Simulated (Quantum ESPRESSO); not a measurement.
# MnCO3 (Rhodochrosite): parallel and opposed starts, part 2 of 2

Aim: find out which collinear order of MnCO3 (Rhodochrosite) costs least.

Quantum ESPRESSO 7.5; PBE with U = 4 eV on Mn d (ortho-atomic projectors); plane waves with GBRV 1.5 PBE potentials, no spin-orbit coupling.

So far: The structure; Run 1 (ferro ++).

### Step 3. Start 2: antiferro +−

pw.in

```
&CONTROL
  calculation = 'scf'
  prefix = 'pwscf'
  outdir = './tmp'
  pseudo_dir = './pseudo'
  disk_io = 'nowf'
/
&SYSTEM
  ibrav = 0
  celldm(1) = 8
  nat = 10
  ntyp = 4
  ecutwfc = 40
  ecutrho = 280
  nbnd = 50
  occupations = 'smearing'
  smearing = 'fd'
  degauss = 0.00367493
  nspin = 2
  starting_magnetization(1) = 0.3
  starting_magnetization(2) = -0.3
  starting_magnetization(3) = 0
  starting_magnetization(4) = 0
/
&ELECTRONS
  conv_thr = 2d-08
  electron_maxstep = 150
  mixing_beta = 0.3
/
ATOMIC_SPECIES
Mn1    54.9380 mn_pbe_v1.5.uspp.F.UPF
Mn2    54.9380 mn_pbe_v1.5.uspp.F.UPF
C      12.0110 c_pbe_v1.2.uspp.F.UPF
O      15.9990 o_pbe_v1.2.uspp.F.UPF
CELL_PARAMETERS alat
   0.5637289245524    0.3254690463354    1.2316290017248
  -0.5637289245524    0.3254690463354    1.2316290017248
   0.0000000000000   -0.6509380926707    1.2316290017248
ATOMIC_POSITIONS crystal
Mn1     0.0000000000    0.0000000000    0.0000000000
Mn2     0.5000000000    0.5000000000    0.5000000000
C       0.2500000000    0.2500000000    0.2500000000
C       0.7500000000    0.7500000000    0.7500000000
O       0.5195000000    0.9805000000    0.2500000000
O       0.2500000000    0.5195000000    0.9805000000
O       0.9805000000    0.2500000000    0.5195000000
O       0.4805000000    0.0195000000    0.7500000000
O       0.7500000000    0.4805000000    0.0195000000
O       0.0195000000    0.7500000000    0.4805000000
K_POINTS automatic
6 6 6 0 0 0
HUBBARD {ortho-atomic}
U Mn1-3d 4.0000
U Mn2-3d 4.0000
```

Started as:

```
> OMP_NUM_THREADS=1 mpirun -n 4 pw.x -nk 4 -in pw.in > pw.out
```

The program printed:

```text
[banner, memory and clock lines left out]
Program PWSCF v.7.5 starts

     Message from routine setup:
     using ibrav=0 with symmetry is DISCOURAGED, use correct ibrav instead

     bravais-lattice index     =            0
     lattice parameter (alat)  =       8.0000  a.u.
     unit-cell volume          =     694.1944 (a.u.)^3
     number of atoms/cell      =           10
     number of atomic types    =            4
     number of electrons       =        74.00
     number of Kohn-Sham states=           50
     kinetic-energy cutoff     =      40.0000  Ry
     charge density cutoff     =     280.0000  Ry
     scf convergence threshold =      2.0E-08
     mixing beta               =       0.3000
     number of iterations used =            8  plain     mixing
     Exchange-correlation= SLA  PW   PBE  PBE
                           (   1   4   3   4   0   0   0)
     Hubbard projectors: ortho-atomic
     Hubbard parameters of DFT+U (Dudarev formulation) in eV:
     U(Mn1-3d) =  4.0000
     U(Mn2-3d) =  4.0000

     Internal variables: lda_plus_u =T, lda_plus_u_kind = 0

     Internal variables: orbital_resolved =F, hub_pot_fix =F, apply_U = F

     celldm(1)=   8.000000  celldm(2)=   0.000000  celldm(3)=   0.000000
     celldm(4)=   0.000000  celldm(5)=   0.000000  celldm(6)=   0.000000

     crystal axes: (cart. coord. in units of alat)
               a(1) = (   0.563729   0.325469   1.231629 )
               a(2) = (  -0.563729   0.325469   1.231629 )
               a(3) = (   0.000000  -0.650938   1.231629 )

     reciprocal axes: (cart. coord. in units 2 pi/alat)
               b(1) = (  0.886951  0.512081  0.270644 )
               b(2) = ( -0.886951  0.512081  0.270644 )
               b(3) = (  0.000000 -1.024163  0.270644 )

     PseudoPot. # 1 for Mn read from file:
     mn_pbe_v1.5.uspp.F.UPF
     Pseudo is Ultrasoft + core correction, Zval = 15.0

     PseudoPot. # 2 for Mn read from file:
     mn_pbe_v1.5.uspp.F.UPF
     Pseudo is Ultrasoft + core correction, Zval = 15.0

     PseudoPot. # 3 for C  read from file:
     c_pbe_v1.2.uspp.F.UPF
     Pseudo is Ultrasoft + core correction, Zval =  4.0

     PseudoPot. # 4 for O  read from file:
     o_pbe_v1.2.uspp.F.UPF
     Pseudo is Ultrasoft + core correction, Zval =  6.0

     atomic species   valence    mass     pseudopotential
     Mn1              15.00    54.93800     Mn( 1.00)
     Mn2              15.00    54.93800     Mn( 1.00)
     C                 4.00    12.01100     C ( 1.00)
     O                 6.00    15.99900     O ( 1.00)

     Starting magnetic structure
     atomic species   magnetization
     Mn1             0.300
     Mn2            -0.300
     C               0.000
     O               0.000

      6 Sym. Ops., with inversion, found

   Cartesian axes

     site n.     atom                  positions (alat units)
         1        Mn1    tau(   1) = (   0.0000000   0.0000000   0.0000000  )
         2        Mn2    tau(   2) = (   0.0000000   0.0000000   1.8474435  )
         3        C      tau(   3) = (   0.0000000   0.0000000   0.9237218  )
         4        C      tau(   4) = (   0.0000000   0.0000000   2.7711653  )
         5        O      tau(   5) = (  -0.2598790   0.3254690   2.1553508  )
         6        O      tau(   6) = (  -0.1519249  -0.3877964   2.1553508  )
         7        O      tau(   7) = (   0.4118040   0.0623273   2.1553508  )
         8        O      tau(   8) = (   0.2598790  -0.3254690   1.5395363  )
         9        O      tau(   9) = (   0.1519249   0.3877964   1.5395363  )
        10        O      tau(  10) = (  -0.4118040  -0.0623273   1.5395363  )

     number of k points=    40  Fermi-Dirac smearing, width (Ry)=  0.0037
                       cart. coord. in units 2pi/alat
        k(    1) = (   0.0000000   0.0000000   0.0000000), wk =   0.0046296
        k(    2) = (   0.0000000  -0.1706938   0.0451074), wk =   0.0277778
        k(    3) = (   0.0000000  -0.3413876   0.0902148), wk =   0.0277778
        k(    4) = (   0.0000000   0.5120815  -0.1353221), wk =   0.0138889
        k(    5) = (  -0.1478252  -0.0853469   0.0902148), wk =   0.0277778
        [... 35 further k-points ...]

     Dense  grid:    54851 G-vectors     FFT dimensions: (  60,  60,  60)

     Smooth grid:    23739 G-vectors     FFT dimensions: (  45,  45,  45)

     Check: negative core charge=   -0.000031
     Generating pointlists ...
     new r_m :   0.2137 (alat units)  1.7092 (a.u.) for type    1
     new r_m :   0.2137 (alat units)  1.7092 (a.u.) for type    2
     new r_m :   0.1253 (alat units)  1.0027 (a.u.) for type    3
     new r_m :   0.1253 (alat units)  1.0027 (a.u.) for type    4

     Initial potential from superposition of free atoms

     starting charge      72.9997, renormalised to      74.0000

     STARTING HUBBARD OCCUPATIONS:

     =================== HUBBARD OCCUPATIONS ===================
     ------------------------ ATOM    1 ------------------------
     Tr[ns(  1)] (up, down, total) =   5.00000  0.00000  5.00000
     Atomic magnetic moment for atom   1 =   5.00000
     [... lines left out ...]
     ------------------------ ATOM    2 ------------------------
     Tr[ns(  2)] (up, down, total) =   0.00000  5.00000  5.00000
     Atomic magnetic moment for atom   2 =  -5.00000
     [... lines left out ...]
     Number of occupied Hubbard levels =   10.0000

     Atomic wfc used for Hubbard projectors are orthogonalized

     Starting wfcs are   58 randomized atomic wfcs

     Self-consistent Calculation

     iteration #  1     ecut=    40.00 Ry     beta= 0.30
     Davidson diagonalization with overlap
     ethr =  1.00E-02,  avg # of iterations =  3.1

     =================== HUBBARD OCCUPATIONS ===================
     ------------------------ ATOM    1 ------------------------
     Tr[ns(  1)] (up, down, total) =   4.95955  0.12735  5.08690
     Atomic magnetic moment for atom   1 =   4.83220
     [... lines left out ...]
     ------------------------ ATOM    2 ------------------------
     Tr[ns(  2)] (up, down, total) =   0.12735  4.95954  5.08690
     Atomic magnetic moment for atom   2 =  -4.83219
     [... lines left out ...]
     Number of occupied Hubbard levels =   10.1738

     total energy              =    -639.09672535 Ry
     estimated scf accuracy    <       1.30466119 Ry

     total magnetization       =     0.00 Bohr mag/cell
     absolute magnetization    =     9.76 Bohr mag/cell

     iteration #  2     ecut=    40.00 Ry     beta= 0.30
     Davidson diagonalization with overlap
     ethr =  1.76E-03,  avg # of iterations =  2.0

     total energy              =    -639.27038947 Ry
     estimated scf accuracy    <       0.11238025 Ry

     total magnetization       =    -0.00 Bohr mag/cell
     absolute magnetization    =     9.72 Bohr mag/cell

     [... further iterations left out ...]

     iteration # 10     ecut=    40.00 Ry     beta= 0.30
     Davidson diagonalization with overlap
     ethr =  1.07E-09,  avg # of iterations =  2.0

     negative rho (up, down):  4.382E-04 4.382E-04

     total energy              =    -639.29183966 Ry
     estimated scf accuracy    <       0.00000014 Ry

     total magnetization       =    -0.00 Bohr mag/cell
     absolute magnetization    =     9.74 Bohr mag/cell

     iteration # 11     ecut=    40.00 Ry     beta= 0.30
     Davidson diagonalization with overlap
     ethr =  1.85E-10,  avg # of iterations =  2.0

     negative rho (up, down):  4.380E-04 4.380E-04

     Magnetic moment per site  (integrated on atomic sphere of radius R)
     atom   1 (R=0.214)  charge= 12.4916  magn=  4.2858
     atom   2 (R=0.214)  charge= 12.4916  magn= -4.2858
     atom   3 (R=0.125)  charge=  1.3044  magn= -0.0000
     atom   4 (R=0.125)  charge=  1.3044  magn= -0.0000
     atom   5 (R=0.125)  charge=  3.3175  magn=  0.0000
     atom   6 (R=0.125)  charge=  3.3175  magn=  0.0000
     atom   7 (R=0.125)  charge=  3.3175  magn=  0.0000
     atom   8 (R=0.125)  charge=  3.3175  magn=  0.0000
     atom   9 (R=0.125)  charge=  3.3175  magn=  0.0000
     atom  10 (R=0.125)  charge=  3.3175  magn=  0.0000

     End of self-consistent calculation

     =================== HUBBARD OCCUPATIONS ===================
     ------------------------ ATOM    1 ------------------------
     Tr[ns(  1)] (up, down, total) =   4.97703  0.21043  5.18746
     Atomic magnetic moment for atom   1 =   4.76660
     [... lines left out ...]
     ------------------------ ATOM    2 ------------------------
     Tr[ns(  2)] (up, down, total) =   0.21043  4.97703  5.18746
     Atomic magnetic moment for atom   2 =  -4.76660
     [... lines left out ...]
     Number of occupied Hubbard levels =   10.3749

     [... lines left out ...]
     the Fermi energy is     9.1215 ev

!    total energy              =    -639.29183989 Ry
     estimated scf accuracy    <       0.00000001 Ry
     smearing contrib. (-TS)   =       0.00000000 Ry
     internal energy E=F+TS    =    -639.29183989 Ry

     The total energy is F=E-TS. E is the sum of the following terms:
     one-electron contribution =    -328.64780120 Ry
     hartree contribution      =     199.99446472 Ry
     xc contribution           =    -104.99869099 Ry
     ewald contribution        =    -405.70434535 Ry
     Hubbard energy            =       0.06453293 Ry

     total magnetization       =    -0.00 Bohr mag/cell
     absolute magnetization    =     9.74 Bohr mag/cell

     convergence has been achieved in  11 iterations
```

It took 98 s on 4 MPI ranks of Arm Neoverse V1, shared host; peak memory 0.75 GiB; 6.5 min of CPU time.

Spin moment in the atom's sphere by atom:

```
atom  spin moment in the atom's sphere (μB)
 Mn1                                   4.29
 Mn2                                  -4.29
  C3                                   0.00
  C4                                   0.00
  O5                                   0.00
  O6                                   0.00
  O7                                   0.00
  O8                                   0.00
  O9                                   0.00
 O10                                   0.00
```

Numbers from this step:

* smearing term TS: 0 eV
* magnetization: 0 μB
* absolute magnetization: 9.741 μB
* final state: antiferromagnetic

### Step 4. Run 3, typed as no spin polarisation

Edit pw.in of step 3 so:

```diff
@@ -11,3 +11,3 @@
   nat = 10
-  ntyp = 4
+  ntyp = 3
   ecutwfc = 40
@@ -18,7 +18,2 @@
   degauss = 0.00367493
-  nspin = 2
-  starting_magnetization(1) = 0.3
-  starting_magnetization(2) = -0.3
-  starting_magnetization(3) = 0
-  starting_magnetization(4) = 0
 /
@@ -30,4 +25,3 @@
 ATOMIC_SPECIES
-Mn1    54.9380 mn_pbe_v1.5.uspp.F.UPF
-Mn2    54.9380 mn_pbe_v1.5.uspp.F.UPF
+Mn     54.9380 mn_pbe_v1.5.uspp.F.UPF
 C      12.0110 c_pbe_v1.2.uspp.F.UPF
@@ -39,4 +33,4 @@
 ATOMIC_POSITIONS crystal
-Mn1     0.0000000000    0.0000000000    0.0000000000
-Mn2     0.5000000000    0.5000000000    0.5000000000
+Mn      0.0000000000    0.0000000000    0.0000000000
+Mn      0.5000000000    0.5000000000    0.5000000000
 C       0.2500000000    0.2500000000    0.2500000000
@@ -52,3 +46,2 @@
 HUBBARD {ortho-atomic}
-U Mn1-3d 4.0000
-U Mn2-3d 4.0000
+U Mn-3d 4.0000
```

The program printed:

```text
     [... lines left out ...]
Program PWSCF v.7.5 starts
     [... lines left out ...]
     number of atoms/cell      =           10
     [... lines left out ...]
     number of electrons       =        74.00
     number of Kohn-Sham states=           50
     kinetic-energy cutoff     =      40.0000  Ry
     charge density cutoff     =     280.0000  Ry
     scf convergence threshold =      2.0E-08
     [... lines left out ...]
     12 Sym. Ops., with inversion, found ( 6 have fractional translation)
     [... lines left out ...]
     number of k points=    32  Fermi-Dirac smearing, width (Ry)=  0.0037
     [... lines left out ...]
     iteration # 15     ecut=    40.00 Ry     beta= 0.30
     [... lines left out ...]
     Tr[ns(  1)] =   5.48796
     [... lines left out ...]
     Tr[ns(  2)] =   5.48796
     [... lines left out ...]
     the Fermi energy is     7.9328 ev
!    total energy              =    -638.65050325 Ry
     estimated scf accuracy    <          5.3E-09 Ry
     smearing contrib. (-TS)   =      -0.00743161 Ry
     [... lines left out ...]
     convergence has been achieved in  15 iterations
```

Run time: 50 s. Hardware: 4 MPI ranks; peak memory 0.52 GiB; 3.4 min of CPU time.

Numbers from this step:

| Item | Value |
| --- | --- |
| smearing term TS | 0.1011 eV |
| final state | non-magnetic (no spin polarisation) |

### Step 5. Ranking

An order is kept where moments of 0.15 μB or more survive with the typed signs; meshes match where a doubled cell samples the same k points as the first cell.

Orders:

```
               start        final state  typed order kept  energy over the lowest (meV a seeded atom)  largest site moment (μB)  net moment (μB a cell of the first run)  mesh matched  CPU time (s)
            ferro ++      ferromagnetic               yes                                       12.46                     4.294                                       10           yes         342.1
        antiferro +-  antiferromagnetic               yes                                           0                     4.286                                        0           yes         389.9
no spin polarisation       non-magnetic                 -                                        4363                         0                                        0           yes         201.6
```

### Step 6. Occupations of the corrected shells in the lowest state

Occupations of the Hubbard shells:

```
block  type  shell  spin  electrons             occupation numbers
    1   Mn1     3d    up      4.977  0.992 0.992 0.998 0.998 0.998
    1   Mn1     3d  down     0.2104  0.015 0.015 0.021 0.080 0.080
    2   Mn2     3d    up     0.2104  0.015 0.015 0.021 0.080 0.080
    2   Mn2     3d  down      4.977  0.992 0.992 0.998 0.998 0.998
```

### Step 7. Results

```
lowest state found                       : antiferromagnetic (from antiferro +-)
largest site moment                      : 4.29 μB
next state with moments                  : ferromagnetic, 12.5 meV a seeded atom higher
state without moments (under the same U) : 4363 meV a seeded atom higher
```

What this shows: Under a U the spinless run pays the Hubbard penalty of a partly filled shell, so its energy overstates what forming the moments gains. Only these 3 starts were compared; other wavevectors, canted and longer-period orders were not.

[Logs and program files are shortened in this print: banners, set-up blocks, solver, clock and traceback lines can be left out without a mark of their own.]

[Logs are printed without paths, hosts, clocks, repeated set-up lines and the standing remarks that a program may print on its own settings, such as how far it seeks lower states.]

[Hosts, paths, dates, database ids (printed as entryN), source tags and the programs' standing remarks are cut or masked in the printed files.]

[Where a cell is said to come from a database of computed structures, the database is the Materials Project.]
